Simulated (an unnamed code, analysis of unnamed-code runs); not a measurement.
# monolayer IrCl3 with a Li adatom (hollow): binding, spin and levels, part 2 of 3

What does the Li adatom (hollow) do on monolayer IrCl3: height, moment, energy and levels? Model: a cell of 32 host atoms with 1 Li put in.

unnamed code; plane-wave PAW DFT, PBE; supercells relaxed in a periodic cell with vacuum, the primitive cell and the final single points with the Coulomb interaction cut along the normal.

So far. Step 4 (Band edges against the vacuum level): The band edges were searched for over the zone, on the density of this mesh. The valence top lies 6.14 eV and the conduction bottom 4.17 eV below the vacuum level: a gap of 1.98 eV.

### 5. Relaxing the neutral defect

Level of this step: plane-wave PAW DFT, PBE, fully periodic cell with vacuum; relaxation of a defect in a monolayer at fixed charge, a uniform background where charged (unnamed code).

Atoms start from random displacements, so no symmetry is imposed. The relaxation runs in a plain periodic cell, 22 Å high against 37 Å with the cut-off, with 19 Å between the perfect sheet and its image; that is cheaper, but a defect with a dipole feels the field of its images there. The electron count is odd, and the moment is held at 1 μB.

Contents of q0_M1.relax_smeared/input.yaml:

```yaml
crystal:
  lattice:
    - [12.27316789, -0.00102808, 0.0]
    - [-6.13470152, 10.62881627, 0.0]
    - [0.0, 0.0, 22.0]
  atoms:
    - { symbol: Ir, position: [0.49072559, 0.33325479, 0.5] }
    - { symbol: Ir, position: [0.15740362, 0.16659381, 0.5] }
    - { symbol: Cl, position: [0.0011845, -6.631e-05, 0.44121775] }
    - { symbol: Cl, position: [0.32406461, 0.17705431, 0.44121151] }
    - { symbol: Cl, position: [0.14694471, 0.3228138, 0.44121775] }
    - { symbol: Cl, position: [0.0011845, 0.1770348, 0.55878225] }
    - { symbol: Cl, position: [0.32406461, 0.32279429, 0.55878849] }
    - { symbol: Cl, position: [0.14694471, 0.49991491, 0.55878225] }
    - { symbol: Ir, position: [0.49072559, 0.83325479, 0.5] }
    - { symbol: Ir, position: [0.15740362, 0.66659381, 0.5] }
    - { symbol: Cl, position: [0.0011845, 0.49993369, 0.44121775] }
    - { symbol: Cl, position: [0.32406461, 0.67705431, 0.44121151] }
    - { symbol: Cl, position: [0.14694471, 0.8228138, 0.44121775] }
    - { symbol: Cl, position: [0.0011845, 0.6770348, 0.55878225] }
    - { symbol: Cl, position: [0.32406461, 0.82279429, 0.55878849] }
    - { symbol: Cl, position: [0.14694471, 0.99991491, 0.55878225] }
    - { symbol: Ir, position: [0.99072559, 0.33325479, 0.5] }
    - { symbol: Ir, position: [0.65740362, 0.16659381, 0.5] }
    - { symbol: Cl, position: [0.5011845, -6.631e-05, 0.44121775] }
    - { symbol: Cl, position: [0.82406461, 0.17705431, 0.44121151] }
    - { symbol: Cl, position: [0.64694471, 0.3228138, 0.44121775] }
    - { symbol: Cl, position: [0.5011845, 0.1770348, 0.55878225] }
    - { symbol: Cl, position: [0.82406461, 0.32279429, 0.55878849] }
    - { symbol: Cl, position: [0.64694471, 0.49991491, 0.55878225] }
    - { symbol: Ir, position: [0.99072559, 0.83325479, 0.5] }
    - { symbol: Ir, position: [0.65740362, 0.66659381, 0.5] }
    - { symbol: Cl, position: [0.5011845, 0.49993369, 0.44121775] }
    - { symbol: Cl, position: [0.82406461, 0.67705431, 0.44121151] }
    - { symbol: Cl, position: [0.64694471, 0.8228138, 0.44121775] }
    - { symbol: Cl, position: [0.5011845, 0.6770348, 0.55878225] }
    - { symbol: Cl, position: [0.82406461, 0.82279429, 0.55878849] }
    - { symbol: Cl, position: [0.64694471, 0.99991491, 0.55878225] }
    - { symbol: Li, position: [0.481463, 0.499849, 0.62982291] }
basis:
  ecutwfc: 420
  xc_grid: 2
hamiltonian:
  xc: pbe
kpoints:
  mp_grid: { grid: [1, 1, 1] }
magnetization:
  spin_polarized: true
  initial_magnetization: 1
  spin_locking: { lock_magnetization: hard }
scf:
  occupations: { method: fermi_dirac, width: 0.01 }
  max_iter: 100
output:
  forces: true
relax:
  f_tol: 0.03
  max_steps: 80
  random_displacement: { amplitude: 0.03, seed: 538 }
```

The run is started by

```bash
dft run input.yaml --threads 4 --pin off --max-ram 15073MiB --backend cpu --events-out ev --progress --plain --runs-dir out
```

Numbers of over 12 decimals in the logs are rounded to 6 here.

What it wrote:

```text
[...]
Crystal: 33 atoms, lattice volume = 2869.745 Å³
Basis set: ecut = 420 eV, 56163 PW (Γ), exchange–correlation on 180×180×300 points (8 copies of the dense FFT grid, shifted against one another)
Bands: 187, of which v1, the nominal top of the filled ones, is band 154 counted from 1 (153 counted from 0)
Symmetry: 1 space group operations
k-points: 1
[...]
Starting moments: Σ|m| = 1 μB on 33 of 33 sites
[...]
SCF iter   1: F=—  HF=-121596.220738 eV  |F-HF|=—  |Δ(HF+E_count)|=         —  Δρ=1.42e-2 (↑1.34e-2 ↓1.42e-2)  dr2=6.62e0  dr2_m=3.08e-2  M=1.000 μB ∫|m|=1.005 μB  β_m=0.30  ethr=2.15e-3  ⟨swp⟩=2.0  Hψ=2034  notcnv=0
[...]
spin=Collinear: Resta preconditioning applied to the charge; magnetization (m = ρ↑ − ρ↓) channel mixes plain (no charge-response kernel on spin).
SCF iter   2: F=—  HF=-121603.558770 eV  |F-HF|=—  |Δ(HF+E_count)|=    7.34e0  Δρ=1.01e-2 (↑9.47e-3 ↓1.01e-2)  dr2=3.14e0  dr2_m=1.91e-2  M=1.000 μB ∫|m|=1.007 μB  β_m=0.64  ethr=2.15e-3  ⟨swp⟩=2.0  Hψ=410  notcnv=0
[...]
SCF iter  13: F=-121610.890277 eV  HF=-121610.890278 eV  |F-HF|=4.72e-7  |Δ(HF+E_count)|=   2.33e-8  Δρ=3.16e-6 (↑3.16e-6 ↓6.17e-7)  dr2=5.76e-7  dr2_m=6.35e-8  M=1.000 μB ∫|m|=1.061 μB  ethr=5.29e-10  ⟨swp⟩=2.0  Hψ=688  notcnv=0
SCF 1 converged in 13 iterations: F = -121610.890277 eV  dr2 = 5.76e-7
[...]
relax step   1: F+E_penalty+E_count = -121610.89027727 eV  Δ(F+E_penalty+E_count) = +0.000e0 eV  max|allowed force component| = 7.207e-1 eV/Å  Δτ_max = 0.0000 Å  (13 SCF iters, dr2 threshold 2.25e-5 eV, accepted)
[...]
relax step   2: F+E_penalty+E_count = -121611.20336448 eV  Δ(F+E_penalty+E_count) = -3.131e-1 eV  max|allowed force component| = 3.988e-1 eV/Å  Δτ_max = 0.1991 Å  (10 SCF iters, dr2 threshold 3.25e-5 eV, accepted)
relax step   3: F+E_penalty+E_count = -121611.31734233 eV  Δ(F+E_penalty+E_count) = -1.140e-1 eV  max|allowed force component| = 1.981e-1 eV/Å  Δτ_max = 0.1909 Å  (15 SCF iters, dr2 threshold 9.94e-6 eV, accepted)
relax step   4: F+E_penalty+E_count = -121611.35579038 eV  Δ(F+E_penalty+E_count) = -3.845e-2 eV  max|allowed force component| = 1.337e-1 eV/Å  Δτ_max = 0.1105 Å  (8 SCF iters, dr2 threshold 9.69e-6 eV, accepted)
relax step   5: F+E_penalty+E_count = -121611.37951056 eV  Δ(F+E_penalty+E_count) = -2.372e-2 eV  max|allowed force component| = 8.193e-2 eV/Å  Δτ_max = 0.1100 Å  (10 SCF iters, dr2 threshold 4.41e-6 eV, accepted)
relax step   6: F+E_penalty+E_count = -121611.39686945 eV  Δ(F+E_penalty+E_count) = -1.736e-2 eV  max|allowed force component| = 9.741e-2 eV/Å  Δτ_max = 0.1027 Å  (10 SCF iters, dr2 threshold 2.52e-6 eV, accepted)
relax step   7: F+E_penalty+E_count = -121611.41629034 eV  Δ(F+E_penalty+E_count) = -1.942e-2 eV  max|allowed force component| = 1.903e-1 eV/Å  Δτ_max = 0.0955 Å  (10 SCF iters, dr2 threshold 3.56e-6 eV, accepted)
relax step   8: F+E_penalty+E_count = -121611.46221310 eV  Δ(F+E_penalty+E_count) = -4.592e-2 eV  max|allowed force component| = 1.979e-1 eV/Å  Δτ_max = 0.1953 Å  (6 SCF iters, dr2 threshold 3.62e-5 eV, accepted)
relax step   9: F+E_penalty+E_count = -121611.45805347 eV  Δ(F+E_penalty+E_count) = +4.160e-3 eV  max|allowed force component| = 3.897e-1 eV/Å  Δτ_max = 0.1944 Å  (6 SCF iters, dr2 threshold 3.91e-5 eV, rejected (line search))
relax step  10: F+E_penalty+E_count = -121611.50334034 eV  Δ(F+E_penalty+E_count) = -4.113e-2 eV  max|allowed force component| = 7.529e-2 eV/Å  Δτ_max = 0.0950 Å  (8 SCF iters, accepted)
relax step  11: F+E_penalty+E_count = -121611.51602338 eV  Δ(F+E_penalty+E_count) = -1.268e-2 eV  max|allowed force component| = 4.880e-2 eV/Å  Δτ_max = 0.1000 Å  (8 SCF iters, accepted)
relax step  12: F+E_penalty+E_count = -121611.52397675 eV  Δ(F+E_penalty+E_count) = -7.953e-3 eV  max|allowed force component| = 4.280e-2 eV/Å  Δτ_max = 0.1442 Å  (8 SCF iters, accepted)
relax step  13: F+E_penalty+E_count = -121611.51743135 eV  Δ(F+E_penalty+E_count) = +6.545e-3 eV  max|allowed force component| = 1.091e-1 eV/Å  Δτ_max = 0.1691 Å  (8 SCF iters, rejected (line search))
[...]
relax step  14: F+E_penalty+E_count = -121611.52810784 eV  Δ(F+E_penalty+E_count) = -4.131e-3 eV  max|allowed force component| = 2.742e-2 eV/Å  Δτ_max = 0.0830 Å  (8 SCF iters, accepted)
SCF converged after 8 iterations
Stability checked in part: among states of this total moment the steps that led to this state did not find it unstable. No probe was made; neither looks for a lower state of another moment (fixed_total_moment; see scf.lower_state_search)
Magnetization: 1.0000 μB (154.0000 up, 153.0000 down)
Absolute magnetization: 1.1162 μB (∫|ρ↑−ρ↓|, with the PAW one-centre terms)
[...]
Per-site moments (μB) at R_I (Å): [(-0.010238, 0.964990), (0.573256, 0.954419), (0.122051, 0.965033), [... 30 left out ...]
Free energy (F): -121611.528108 eV
[...]
Internal energy: -121611.528108 eV  (E = F + TS)
E sigma→0 (E₀):  -121611.528108 eV
Fermi energy:    -1.453264 (↑ -1.449982, ↓ -1.727739) eV
[...]
--- Forces (eV/Å), atoms counted from 1 ---
  atom   1  Ir    -0.01921384     0.02723443     0.00498359
  atom   2  Ir    -0.00322437    -0.01657138    -0.00206547
  atom   3  Cl     0.00258601     0.00664831     0.00491756
  atom   4  Cl     0.00592643    -0.00265857    -0.00032980
  atom   5  Cl     0.00413964     0.00396272     0.00977076
  atom   6  Cl     0.00227957     0.00641525     0.00145363
  atom   7  Cl     0.00631156    -0.00524204    -0.01092065
  atom   8  Cl    -0.01118132    -0.00147525    -0.00623761
  atom   9  Ir    -0.01819000     0.00654360     0.00780113
  atom  10  Ir     0.00086684     0.01245514     0.00303324
  atom  11  Cl     0.00235828     0.00091249    -0.00100374
  atom  12  Cl     0.00091574    -0.00907282     0.00384930
  atom  13  Cl     0.01015419     0.00272929    -0.00549977
  atom  14  Cl    -0.00468906     0.00024089    -0.00146799
  atom  15  Cl    -0.00567239     0.00009727     0.02005463
  atom  16  Cl     0.00387088    -0.00318573     0.00534829
  atom  17  Ir    -0.00681402    -0.00265028     0.00769779
  atom  18  Ir     0.01755852    -0.01802253     0.00042123
  atom  19  Cl    -0.01222899     0.00849943    -0.01174973
  atom  20  Cl     0.00487058     0.00380265    -0.00822895
  atom  21  Cl    -0.00554300    -0.00180493     0.01396938
  atom  22  Cl     0.00280773    -0.00036644    -0.00705187
  atom  23  Cl    -0.00028533    -0.00180869    -0.00354499
  atom  24  Cl    -0.00794621    -0.00376873    -0.00559441
  atom  25  Ir     0.00034326     0.00315878     0.00502139
  atom  26  Ir     0.00151381    -0.02742145     0.02021026
  atom  27  Cl     0.00089335    -0.00156048    -0.00069881
  atom  28  Cl     0.00197806    -0.00049799    -0.01097788
  atom  29  Cl     0.00129166    -0.00108406     0.00082473
  atom  30  Cl     0.02328808     0.00602307    -0.02224087
  atom  31  Cl    -0.00096303     0.00177420    -0.01145407
  atom  32  Cl     0.00172392     0.00006913    -0.00727006
  atom  33  Li     0.00029206     0.00663712     0.00711641
  max |Σ_I F_I| component: 1.37e-4 eV/Å
--- Relaxed structure (14 steps of the walk, 12 accepted, 0 SCFs on fresh bases) ---
  F+E_penalty+E_count = -121611.52810784 eV   max|allowed force component| = 2.742e-2 eV/Å
  atoms:
    - { symbol: Ir, position: [0.491868, 0.331826, 0.506967] }
    - { symbol: Ir, position: [0.148338, 0.164230, 0.496831] }
    - { symbol: Cl, position: [-0.014415, -0.024630, 0.429739] }
    - { symbol: Cl, position: [0.324379, 0.185112, 0.447595] }
    - { symbol: Cl, position: [0.144329, 0.325149, 0.440253] }
    - { symbol: Cl, position: [-0.009454, 0.172101, 0.554472] }
    - { symbol: Cl, position: [0.347692, 0.328123, 0.581074] }
    - { symbol: Cl, position: [0.145458, 0.498445, 0.558437] }
    - { symbol: Ir, position: [0.491297, 0.835061, 0.500350] }
    - { symbol: Ir, position: [0.158422, 0.667118, 0.499858] }
    - { symbol: Cl, position: [0.001955, 0.503867, 0.440454] }
    - { symbol: Cl, position: [0.325718, 0.676906, 0.441867] }
    - { symbol: Cl, position: [0.145996, 0.819490, 0.439355] }
    - { symbol: Cl, position: [0.004989, 0.679413, 0.559676] }
    - { symbol: Cl, position: [0.324615, 0.826028, 0.558247] }
    - { symbol: Cl, position: [0.140173, 0.998534, 0.553289] }
    - { symbol: Ir, position: [0.987619, 0.334497, 0.498268] }
    - { symbol: Ir, position: [0.655523, 0.165859, 0.498714] }
    - { symbol: Cl, position: [0.500564, -0.003403, 0.440383] }
    - { symbol: Cl, position: [0.821743, 0.181381, 0.438035] }
    - { symbol: Cl, position: [0.636702, 0.318276, 0.440854] }
    - { symbol: Cl, position: [0.501119, 0.170754, 0.561036] }
    - { symbol: Cl, position: [0.820230, 0.323904, 0.557000] }
    - { symbol: Cl, position: [0.662273, 0.506024, 0.563996] }
    - { symbol: Ir, position: [0.988213, 0.828612, 0.496701] }
    - { symbol: Ir, position: [0.659124, 0.667343, 0.502976] }
    - { symbol: Cl, position: [0.495481, 0.497104, 0.449964] }
    - { symbol: Cl, position: [0.815210, 0.665685, 0.442206] }
    - { symbol: Cl, position: [0.645430, 0.818729, 0.442610] }
    - { symbol: Cl, position: [0.508033, 0.686755, 0.564954] }
    - { symbol: Cl, position: [0.828690, 0.827728, 0.557279] }
    - { symbol: Cl, position: [0.650581, 1.002292, 0.557723] }
    - { symbol: Li, position: [0.496635, 0.512074, 0.613531] }
```

Elapsed: 6.3 min, on 4 threads of Arm Neoverse V2, shared host; peak memory 3.6 GiB; 25 min of CPU time.

In the next tables energies count from the displaced start, and moves from the positions in the input.

Relaxation path:

| step | energy less that of the first step (eV) | largest force component (eV/Å) |
| --- | --- | --- |
| 1 | 0.0000 | 0.7207 |
| 2 | -0.3131 | 0.3988 |
| 3 | -0.4271 | 0.1981 |
| 4 | -0.4655 | 0.1337 |
| 5 | -0.4892 | 0.0819 |
| 6 | -0.5066 | 0.0974 |
| 7 | -0.5260 | 0.1903 |
| 8 | -0.5719 | 0.1979 |
| 9 | -0.5678 | 0.3897 |
| 10 | -0.6131 | 0.0753 |
| 11 | -0.6257 | 0.0488 |
| 12 | -0.6337 | 0.0428 |
| 13 | -0.6272 | 0.1091 |
| 14 | -0.6378 | 0.0274 |

Relaxation steps 9, 13 were tried and not accepted.

The atoms that moved most (Å, from the sites as typed, ahead of the random displacement, the mean shift of all atoms taken out):

| atom | dx | dy | dz | length |
| --- | --- | --- | --- | --- |
| Cl7 | 0.259 | 0.059 | 0.487 | 0.555 |
| Li33 | 0.113 | 0.132 | -0.362 | 0.401 |
| Cl3 | -0.039 | -0.259 | -0.256 | 0.366 |
| Cl24 | 0.152 | 0.067 | 0.111 | 0.200 |
| Cl27 | -0.051 | -0.028 | 0.189 | 0.198 |
| Cl30 | 0.026 | 0.106 | 0.133 | 0.171 |
| Cl4 | -0.044 | 0.088 | 0.137 | 0.169 |
| Ir1 | 0.024 | -0.013 | 0.150 | 0.152 |

The relaxed structure:

```xyz
33
Lattice="12.2732 -0.0010 0.0000 -6.1347 10.6288 0.0000 0.0000 0.0000 22.0000" Properties=species:S:1:pos:R:3
Ir    4.0011    3.5264   11.1533
Ir    0.8131    1.7454   10.9303
Cl   -0.0258   -0.2618    9.4543
Cl    2.8456    1.9672    9.8471
Cl   -0.2233    3.4558    9.6856
Cl   -1.1718    1.8292   12.1984
Cl    2.2543    3.4872   12.7836
Cl   -1.2726    5.2977   12.2856
Ir    0.9069    8.8752   11.0077
Ir   -2.1482    7.0905   10.9969
Cl   -3.0671    5.3555    9.6900
Cl   -0.1550    7.1944    9.7211
Cl   -3.2355    8.7101    9.6658
Cl   -4.1068    7.2214   12.3129
Cl   -1.0834    8.7794   12.2814
Cl   -4.4053   10.6131   12.1724
Ir   10.0692    3.5543   10.9619
Ir    7.0279    1.7622   10.9717
Cl    6.1644   -0.0367    9.6884
Cl    8.9727    1.9270    9.6368
Cl    5.8618    3.3822    9.6988
Cl    5.1028    1.8144   12.3428
Cl    8.0798    3.4419   12.2540
Cl    5.0239    5.3778   12.4079
Ir    7.0452    8.8061   10.9274
Ir    3.9956    7.0924   11.0655
Cl    3.0315    5.2831    9.8992
Cl    5.9214    7.0746    9.7285
Cl    2.8988    8.7015    9.7374
Cl    2.0221    7.2989   12.4290
Cl    5.0928    8.7969   12.2601
Cl    1.8359   10.6525   12.2699
Li    2.9539    5.4422   13.4977
```

With the common shift of the atoms taken out, the largest displacement is 0.55 Å, and the sheet with its defect is 1.46 Å thicker than the perfect one.

The adatom ends 0.71 Å above the sheet's highest atom, with Cl7 at 2.20 Å, Cl30 at 2.34 Å, Cl24 at 2.34 Å and Ir26 at 3.12 Å nearest.

(Continued in part 3 of 3.)

[Logs are printed without paths, hosts, clocks, repeated set-up lines and the standing remarks that a program may print on its own settings, such as how far it seeks lower states.]

[Hosts, paths, dates, database ids (printed as entryN), source tags and the programs' standing remarks are cut or masked in the printed files.]

[Maps of the electrostatic potential energy from the unnamed code leave out the sawtooth potential of an applied field or a dipole correction, so their vacuum need not be flat.]
